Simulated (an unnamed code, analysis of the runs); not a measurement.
## 4,4'-bipyridine, between Au (111) faces with pyramids

Aim: how well does this molecule conduct, and through which levels?

The experiment to be reproduced. Break junctions of 4,4'-bipyridine on gold show two conductance states, at 1.6 × 10⁻⁴ and 6 × 10⁻⁴ G0 (Quek et al., Nat. Nanotechnol. (2009), arXiv:0901.1139).

Calculated with the unnamed code; DFT PBE, plane waves, PAW; relaxation of a junction, electrodes held but for their tips, in the first sound run; inputs show where later runs differ.

This is a report of a sequence of runs, with most program output left out.

## Step 1: Set-up

The cell holds 109 atoms: 89 Au, 2 N, 10 C and 8 H. Its edges and angles: a = 8.825 Å, b = 8.825 Å, c = 40.023 Å, α = 90.0°, β = 90.0°, γ = 60.0°. Electrodes: Au (111) 3x3 face with a four-atom pyramid; the apex atoms were set 11.538 Å apart; the free molecule is c1cc(-c2ccncc2)ccn1. Regions: lower lead, 49 atoms (49 Au); bridge, 20 atoms (2 N, 10 C and 8 H); upper lead, 40 atoms (40 Au). The structure is stacked along c, and the current runs across the ab planes.

## Step 2: Relaxation of the scattering region

The bridge and the electrodes' tips relax, while 81 atoms stay at the lead's spacing, so that the ends still repeat as a lead.

The input, input.yaml:

```yaml
crystal:
  lattice:
    - [8.8246926292, 0.0, 0.0]
    - [4.4123463146, 7.6424079975, 0.0]
    - [0.0, 0.0, 40.022934453]
  atoms:
    - { symbol: Au, position: [0.5, 0.5, 0.0] }
    - { symbol: Au, position: [0.5, 0.833333333, 0.0] }
    - { symbol: Au, position: [0.5, 0.166666667, 0.0] }
    - { symbol: Au, position: [0.833333333, 0.5, 0.0] }
    - { symbol: Au, position: [0.833333333, 0.833333333, 0.0] }
    - { symbol: Au, position: [0.833333333, 0.166666667, 0.0] }
    - { symbol: Au, position: [0.166666667, 0.5, 0.0] }
    - { symbol: Au, position: [0.166666667, 0.833333333, 0.0] }
    - { symbol: Au, position: [0.166666667, 0.166666667, 0.0] }
    - { symbol: Au, position: [0.611111111, 0.611111111, 0.060010021] }
    - { symbol: Au, position: [0.611111111, 0.944444444, 0.060010021] }
    - { symbol: Au, position: [0.611111111, 0.277777778, 0.060010021] }
    - { symbol: Au, position: [0.944444444, 0.611111111, 0.060010021] }
    - { symbol: Au, position: [0.944444444, 0.944444444, 0.060010021] }
    - { symbol: Au, position: [0.944444444, 0.277777778, 0.060010021] }
    - { symbol: Au, position: [0.277777778, 0.611111111, 0.060010021] }
    - { symbol: Au, position: [0.277777778, 0.944444444, 0.060010021] }
    - { symbol: Au, position: [0.277777778, 0.277777778, 0.060010021] }
    - { symbol: Au, position: [0.722222222, 0.722222222, 0.120020041] }
    - { symbol: Au, position: [0.722222222, 0.055555556, 0.120020041] }
    - { symbol: Au, position: [0.722222222, 0.388888889, 0.120020041] }
    - { symbol: Au, position: [0.055555556, 0.722222222, 0.120020041] }
    - { symbol: Au, position: [0.055555556, 0.055555556, 0.120020041] }
    - { symbol: Au, position: [0.055555556, 0.388888889, 0.120020041] }
    - { symbol: Au, position: [0.388888889, 0.722222222, 0.120020041] }
    - { symbol: Au, position: [0.388888889, 0.055555556, 0.120020041] }
    - { symbol: Au, position: [0.388888889, 0.388888889, 0.120020041] }
    - { symbol: Au, position: [0.833333333, 0.833333333, 0.180030062] }
    - { symbol: Au, position: [0.833333333, 0.166666667, 0.180030062] }
    - { symbol: Au, position: [0.833333333, 0.5, 0.180030062] }
[... 19 lines left out ...]
    - { symbol: "N", position: [0.500000661, 0.499997952, 0.411200192] }
    - { symbol: C, position: [0.350070824, 0.56862764, 0.428912367] }
    - { symbol: C, position: [0.343456455, 0.571436543, 0.463529747] }
    - { symbol: C, position: [0.500001497, 0.499995894, 0.481629274] }
    - { symbol: C, position: [0.656546092, 0.428555989, 0.463529614] }
    - { symbol: C, position: [0.649930785, 0.431367015, 0.42891224] }
    - { symbol: C, position: [0.500001848, 0.499995996, 0.518370727] }
    - { symbol: C, position: [0.585106346, 0.571436611, 0.53647023] }
    - { symbol: C, position: [0.581300989, 0.568627721, 0.571087609] }
    - { symbol: "N", position: [0.500001045, 0.499997989, 0.588799808] }
    - { symbol: C, position: [0.418701791, 0.431366989, 0.571087788] }
    - { symbol: C, position: [0.414897217, 0.428556084, 0.536470414] }
    - { symbol: H, position: [0.231054721, 0.62353869, 0.414106713] }
    - { symbol: H, position: [0.21757933, 0.630255364, 0.476049649] }
    - { symbol: H, position: [0.782423514, 0.36973672, 0.476049376] }
    - { symbol: H, position: [0.768946576, 0.376457217, 0.414106462] }
    - { symbol: H, position: [0.652164829, 0.630255221, 0.523950346] }
    - { symbol: H, position: [0.645406145, 0.623538714, 0.585893248] }
    - { symbol: H, position: [0.354596138, 0.376457025, 0.585893611] }
    - { symbol: H, position: [0.347839007, 0.369736769, 0.52395068] }
[... 32 lines left out ...]
    - { symbol: Au, position: [0.722222222, 0.055555556, 0.939989979] }
    - { symbol: Au, position: [0.722222222, 0.388888889, 0.939989979] }
    - { symbol: Au, position: [0.055555556, 0.722222222, 0.939989979] }
    - { symbol: Au, position: [0.055555556, 0.055555556, 0.939989979] }
    - { symbol: Au, position: [0.055555556, 0.388888889, 0.939989979] }
    - { symbol: Au, position: [0.388888889, 0.722222222, 0.939989979] }
    - { symbol: Au, position: [0.388888889, 0.055555556, 0.939989979] }
    - { symbol: Au, position: [0.388888889, 0.388888889, 0.939989979] }
kpoints:
  mp_grid: { grid: [2, 2, 1] }
scf:
  occupations: { method: fermi_dirac, width: 0.1 }
hamiltonian:
  xc: pbe
relax:
  constraints:
    - { sites: [0, 1, 2, 3, 4, 5, 6, 7, 8, 9, 10, 11, 12, 13, 14, 15, 16, 17, 18, 19, 20, 21, 22, 23, 24, 25, 26, 27, 28, 29, 30, 31, 32, 33, 34, 35, 36, 37, 38, 39, 40, 41, 42, 43, 44, 73, 74, 75, 76, 77, 78, 79, 80, 81, 82, 83, 84, 85, 86, 87, 88, 89, 90, 91, 92, 93, 94, 95, 96, 97, 98, 99, 100, 101, 102, 103, 104, 105, 106, 107, 108] }
  f_tol: 0.05
  max_steps: 35
```

Started as:

```bash
dft run input.yaml --threads 16 --pin off --max-ram 61440MiB --backend cuda --events-out ev --progress --plain --runs-dir out
```

Elapsed: 20 s, on 1 × NVIDIA GB200 with 16 threads of Arm Neoverse V2, shared host; peak memory 2 GiB.

This run has no spin polarisation although its electron count is odd.

Relaxation path:

```csv
step,energy less that of the first step (eV),largest force component (eV/Å)
1,0.0000,0.6029
2,-0.3515,0.3986
3,-0.4671,0.2079
4,-0.4492,0.6264
5,-0.5011,0.0614
6,-0.5214,0.0446
7,-0.5371,0.1070
8,-0.5414,0.1129
9,-0.5501,0.0349
10,-0.5501,0.0347
```

Relaxation step 4 was tried and not accepted.

The atoms that moved most (Å):

```csv
atom,dx,dy,dz,length
H69,-0.201,0.531,0.058,0.570
H63,-0.201,-0.530,-0.058,0.570
H64,0.194,0.531,-0.060,0.568
H66,0.194,-0.531,0.060,0.568
H68,-0.202,0.510,0.034,0.550
H62,-0.202,-0.510,-0.034,0.550
H65,0.192,0.511,-0.036,0.547
H67,0.192,-0.510,0.036,0.547
```

This step gave:

* energy at zero smearing: -1173681.6506 eV

The largest force component on a free atom ends at 0.035 eV/Å, under the limit of 0.05. The apex atoms end 11.85 Å apart, and their nearest bridge atoms lie at 2.31 Å (Au–N) and 2.31 Å (Au–N).

## Step 3: Transmission

This step: DFT PBE, plane waves, PAW; transmission of a junction between electrodes (unnamed code).

The cell is now read as a scatterer between two semi-infinite leads, named by two sites one period apart. The scattering states in its self-consistent potential are matched to the leads' states at each energy. A mesh across the current samples the surface zone of the faces.

The input, input.yaml:

```yaml
crystal:
  lattice:
    - [8.8246926292, 0.0, 0.0]
    - [4.4123463146, 7.6424079975, 0.0]
    - [0.0, 0.0, 40.022934453]
  atoms:
    - { symbol: Au, position: [0.5, 0.5, 0.0] }
    - { symbol: Au, position: [0.5, 0.833333333, 0.0] }
    - { symbol: Au, position: [0.5, 0.166666667, 0.0] }
    - { symbol: Au, position: [0.833333333, 0.5, 0.0] }
    - { symbol: Au, position: [0.8333333335, 0.833333333, 0.0] }
    - { symbol: Au, position: [0.833333333, 0.166666667, 0.0] }
    - { symbol: Au, position: [0.166666667, 0.5, 0.0] }
    - { symbol: Au, position: [0.166666667, 0.833333333, 0.0] }
    - { symbol: Au, position: [0.1666666665, 0.166666667, 0.0] }
    - { symbol: Au, position: [0.611111111, 0.611111111, 0.060010021] }
    - { symbol: Au, position: [0.6111111115, 0.944444444, 0.060010021] }
    - { symbol: Au, position: [0.611111111, 0.277777778, 0.060010021] }
    - { symbol: Au, position: [0.9444444445, 0.611111111, 0.060010021] }
    - { symbol: Au, position: [0.9444444445, 0.944444444, 0.060010021] }
    - { symbol: Au, position: [0.944444444, 0.277777778, 0.060010021] }
    - { symbol: Au, position: [0.277777778, 0.611111111, 0.060010021] }
    - { symbol: Au, position: [0.277777778, 0.944444444, 0.060010021] }
    - { symbol: Au, position: [0.277777778, 0.277777778, 0.060010021] }
    - { symbol: Au, position: [0.722222222, 0.722222222, 0.120020041] }
    - { symbol: Au, position: [0.722222222, 0.055555556, 0.120020041] }
    - { symbol: Au, position: [0.722222222, 0.388888889, 0.120020041] }
    - { symbol: Au, position: [0.055555556, 0.722222222, 0.120020041] }
    - { symbol: Au, position: [0.0555555555, 0.055555556, 0.120020041] }
    - { symbol: Au, position: [0.0555555555, 0.388888889, 0.120020041] }
    - { symbol: Au, position: [0.388888889, 0.722222222, 0.120020041] }
    - { symbol: Au, position: [0.3888888885, 0.055555556, 0.120020041] }
    - { symbol: Au, position: [0.388888889, 0.388888889, 0.120020041] }
    - { symbol: Au, position: [0.8333333335, 0.833333333, 0.180030062] }
    - { symbol: Au, position: [0.833333333, 0.166666667, 0.180030062] }
    - { symbol: Au, position: [0.833333333, 0.5, 0.180030062] }
[... 19 lines left out ...]
    - { symbol: "N", position: [0.4993654397, 0.5000868266, 0.4098071847] }
    - { symbol: C, position: [0.3565916073, 0.5308002905, 0.4277657887] }
    - { symbol: C, position: [0.3516504439, 0.5314115588, 0.4624689343] }
    - { symbol: C, position: [0.4995564176, 0.5000354461, 0.4815795071] }
    - { symbol: C, position: [0.6473636068, 0.4686893229, 0.4624388377] }
    - { symbol: C, position: [0.642229554, 0.4693598253, 0.4277332434] }
    - { symbol: C, position: [0.4995918637, 0.4999645539, 0.5184204929] }
    - { symbol: C, position: [0.6160529297, 0.5313106771, 0.5375611623] }
    - { symbol: C, position: [0.6115893794, 0.5306401747, 0.5722667566] }
    - { symbol: "N", position: [0.4994522663, 0.4999131734, 0.5901928153] }
    - { symbol: C, position: [0.3873918979, 0.4691997095, 0.5722342113] }
    - { symbol: C, position: [0.3830620027, 0.4685884412, 0.5375310657] }
    - { symbol: H, position: [0.2414825338, 0.5568236305, 0.41326024] }
    - { symbol: H, position: [0.2294569896, 0.5608458601, 0.4746074327] }
    - { symbol: H, position: [0.7696445503, 0.4391677541, 0.4745518004] }
    - { symbol: H, position: [0.7572744871, 0.4432574855, 0.413196238] }
    - { symbol: H, position: [0.7088123044, 0.5608322459, 0.5254481996] }
    - { symbol: H, position: [0.7005319726, 0.5567425145, 0.586803762] }
    - { symbol: H, position: [0.2983061643, 0.4431763695, 0.58673976] }
    - { symbol: H, position: [0.2903028496, 0.4391541399, 0.5253925673] }
[... 32 lines left out ...]
    - { symbol: Au, position: [0.722222222, 0.055555556, 0.939989979] }
    - { symbol: Au, position: [0.722222222, 0.388888889, 0.939989979] }
    - { symbol: Au, position: [0.055555556, 0.722222222, 0.939989979] }
    - { symbol: Au, position: [0.0555555555, 0.055555556, 0.939989979] }
    - { symbol: Au, position: [0.0555555555, 0.388888889, 0.939989979] }
    - { symbol: Au, position: [0.388888889, 0.722222222, 0.939989979] }
    - { symbol: Au, position: [0.3888888885, 0.055555556, 0.939989979] }
    - { symbol: Au, position: [0.388888889, 0.388888889, 0.939989979] }
kpoints:
  mp_grid: { grid: [4, 4, 1] }
scf:
  occupations: { method: fermi_dirac, width: 0.1 }
hamiltonian:
  xc: pbe
output:
  transmission:
    leads: [[100, 4]]
    e_range: [-1.54, 1.54]
    de: 0.035
    kmesh: [6, 6]
  dos: { projected: true, e_range: [-5, 4] }
  write_potential: true
  write_density: true
  volumetric_format: npy
  elf: true
```

The job ended after 9.3 min (1 × NVIDIA GB200 with 16 threads; peak memory 38 GiB; 1.6 h of CPU time).

This step gave:

```
energy at zero smearing                                      : -1173684.3680 eV
transmission at the energy nearest the Fermi level, one spin : 0.01379
step of the lead's Hamiltonian                               : 14.9 meV
conductance of the junction                                  : 0.02218 G₀
conductance of the bulk lead, a 3×3 cell, mean over the mesh : 7.219 G₀
channels of the bulk lead, one spin, mean over the mesh      : 7.194
```

The transmission, one spin by energy, zero at the Fermi level:

```
energy (eV)  transmission, one spin
     -1.505                  2.8e-4
     -1.400                  1.4e-4
     -1.295                  1.3e-4
     -1.190                  1.3e-4
     -1.085                  1.4e-4
     -1.015                  1.4e-4
     -0.910                  1.6e-4
     -0.805                  1.9e-4
     -0.700                  2.3e-4
     -0.595                  3.1e-4
     -0.490                  4.9e-4
     -0.385                  8.7e-4
     -0.315                 0.00112
     -0.210                 0.00229
     -0.105                 0.00530
      0.000                  0.0138
      0.105                   0.101
      0.175                   0.977
      0.210                   0.311
      0.315                  0.0362
      0.385                  0.0186
      0.490                 0.00984
      0.595                 0.00709
      0.700                 0.00568
      0.805                 0.00536
      0.910                 0.00533
      1.015                 0.00554
      1.085                 0.00577
      1.190                 0.00623
      1.295                  0.0108
      1.400                  0.0157
      1.505                  0.0131
```

Open channels of the lead, one spin against energy, zero at the Fermi level:

```
energy (eV)  open channels of the lead, one spin
      -1.54                                 4.69
      -1.44                                 5.19
      -1.33                                 5.19
      -1.23                                 5.53
      -1.12                                 5.53
      -1.01                                 6.03
      -0.91                                 6.03
      -0.81                                 6.03
      -0.70                                 6.08
      -0.59                                 6.08
      -0.49                                 6.42
      -0.39                                 6.75
      -0.28                                 7.42
      -0.17                                 7.25
      -0.07                                 7.25
       0.00                                 7.19
       0.07                                 7.08
       0.17                                 7.25
       0.28                                 7.25
       0.39                                 7.25
       0.49                                 7.25
       0.59                                 7.75
       0.70                                 7.92
       0.81                                 7.92
       0.91                                 7.92
       1.01                                 7.92
       1.12                                 7.92
       1.23                                 7.83
       1.33                                  7.5
       1.44                                 7.83
       1.54                                 7.83
```

The planar mean of the electrostatic potential energy, less the Fermi level oscillates, so the rows of the table below give means over windows of 2.37 Å about each position, cut where the curve ends. Its first 14 maxima inside the range that stand out by 2 % of the span (Å: eV): 1.2: 0.891, 3.7: 0.688, 5.9: 0.793, 8.3: 0.706, 10.8: 2.06, 13.0: 3.75, 15.4: 3.68, 17.9: 2.17, 20.2: 2.40, 22.2: 2.32, 24.8: 3.69, 26.8: 3.75, 29.1: 2.07, 31.6: 0.920. Its first 14 minima: 2.5: -16.0, 4.9: -16.1, 7.1: -16.1, 9.6: -16.1, 12.0: -1.77, 14.2: 2.20, 17.0: 0.390, 18.8: 0.159, 21.3: 0.169, 23.1: 0.425, 25.9: 2.20, 28.2: -1.92, 30.5: -15.8, 32.8: -16.2.

The planar mean of the electrostatic potential energy, less the Fermi level by z; means over each step:

```csv
z (Å),"planar mean of the electrostatic potential energy, less the Fermi level (eV)"
1.19,-7.78
3.56,-7.76
5.93,-7.72
8.29,-7.66
10.67,-4.56
13.04,1.78
15.41,2.75
17.77,0.972
20.14,1.33
22.52,1.09
24.89,2.86
27.25,1.35
29.62,-5.79
32.00,-7.81
34.37,-7.89
36.74,-7.78
39.11,-6.10
```

By hand: the program gives 2.5476 × 10^12 S/m² over the cell's cross-section of 67.44 Å² = 6.744 × 10^-19 m², so one cell conducts 1.718 × 10^-6 S. Divided by G0 = 2e²/h = 7.748 × 10^-5 S this is 0.0222 G0, a resistance of 582 kΩ.

The conductance is 0.0222 G₀; the transmission at the nearest energy alone would give 0.0138 G₀, so T(E) varies within the thermal window. The value hangs on where a semilocal functional puts the molecule's levels, which is known only roughly. The lead's Hamiltonian steps by 14.9 meV, which the program lets pass, though it counts in the error estimate. The largest term of the program's error estimate is 157 %, from the steps of its leads' Hamiltonians or their offsets.

## Step 4: Landauer integrals

This step: Landauer integrals over the computed T(E), interpolated linearly between its energies (analysis of the runs above).

Conductance and thermopower are moments of T(E) over the thermal window; sliding the window along E stands for a gate that leaves T(E) rigid.

This step gave:

- conductance at 300 K, interpolated from T(E): 0.02289 G₀
- thermopower at 300 K: -173.3 μV/K
- Lorenz number over L0: 1.830

T(E) held rigid; rough near sharp steps of T(E). Table of conductance at 300 K by shift of the leads' level:

shift of the leads' level (eV), log10 conductance at 300 K (G₀) and a bar from the least value:
```
   -0.300       -2.9 
   -0.250       -2.7 ##
   -0.200       -2.5 ####
   -0.150       -2.4 ######
   -0.100       -2.2 ########
   -0.050       -2.0 ###########
    0.000       -1.6 ###############
    0.050       -1.2 ####################
    0.100       -0.7 ##########################
    0.150       -0.4 ##############################
    0.200       -0.4 ##############################
    0.250       -0.7 ##########################
    0.300       -1.1 #####################
    0.350       -1.5 #################
    0.400       -1.7 ##############
    0.450       -1.9 ############
    0.500       -2.0 ###########
    0.550       -2.1 ##########
    0.600       -2.1 #########
    0.650       -2.2 ########
    0.700       -2.2 ########
    0.750       -2.3 #######
    0.800       -2.3 #######
    0.850       -2.3 #######
    0.900       -2.3 #######
    0.950       -2.3 #######
    1.000       -2.3 #######
    1.050       -2.2 ########
    1.100       -2.2 ########
    1.150       -2.2 ########
    1.200       -2.2 ########
```

T(E) held rigid; rough near sharp steps of T(E). Table of thermopower at 300 K by shift of the leads' level:

```csv
shift of the leads' level (eV),thermopower at 300 K (μV/K)
-0.300,-46.8
-0.250,-60.0
-0.200,-62.5
-0.150,-58.0
-0.100,-77.5
-0.050,-126
0.000,-173
0.050,-182
0.100,-134
0.150,-48.1
0.200,49.5
0.250,127
0.300,150
0.350,120
0.400,83.1
0.450,54.3
0.500,34.9
0.550,25.2
0.600,20.2
0.650,15.7
0.700,9.73
0.750,5.25
0.800,2.56
0.850,0.792
0.900,-0.588
0.950,-2.29
1.000,-3.65
1.050,-4.54
1.100,-5.56
1.150,-7.53
1.200,-14.2
```

The two levels move by half the bias each and T(E) is held rigid. Table of current from the zero-bias T(E) by bias:

```
bias (V)  current from the zero-bias T(E) (μA)
   0.000                                     0
   0.100                                 0.213
   0.200                                 0.701
   0.300                                  1.92
   0.400                                  3.70
   0.500                                  4.90
   0.600                                  5.38
   0.700                                  5.58
   0.800                                  5.69
   0.900                                  5.75
   1.000                                  5.79
   1.100                                  5.83
   1.200                                  5.86
   1.300                                  5.89
   1.400                                  5.91
   1.500                                  5.94
   1.600                                  5.96
   1.700                                  5.98
   1.800                                  6.00
   1.900                                  6.02
   2.000                                  6.04
```

By hand, Mott's formula: S = −(π²k²T/3e) d ln T/dE, and π²k²T/3e = 7.33 μV/K × eV at 300 K. The computed T is 0.00621 at -0.070 eV and 0.0448 at +0.070 eV, so d ln T/dE ≈ 14.1 per eV and S ≈ -103 μV/K, against -173 from the integrals. The two differ since ln T is not straight over the thermal window.

The thermopower is -173 μV/K. The Lorenz ratio is 1.83, where the Wiedemann-Franz law gives 1. These values rest on a semilocal level alignment and on the mesh across the current. Moving the level by up to 0.1 eV either way gives -182 to -78 μV/K.

(Continued in part 2 of 2.)

[Logs are printed without paths, hosts, clocks, repeated set-up lines and the standing remarks that a program may print on its own settings, such as how far it seeks lower states.]

[Hosts, paths, dates, database ids (printed as entryN), source tags and the programs' standing remarks are cut or masked in the printed files.]
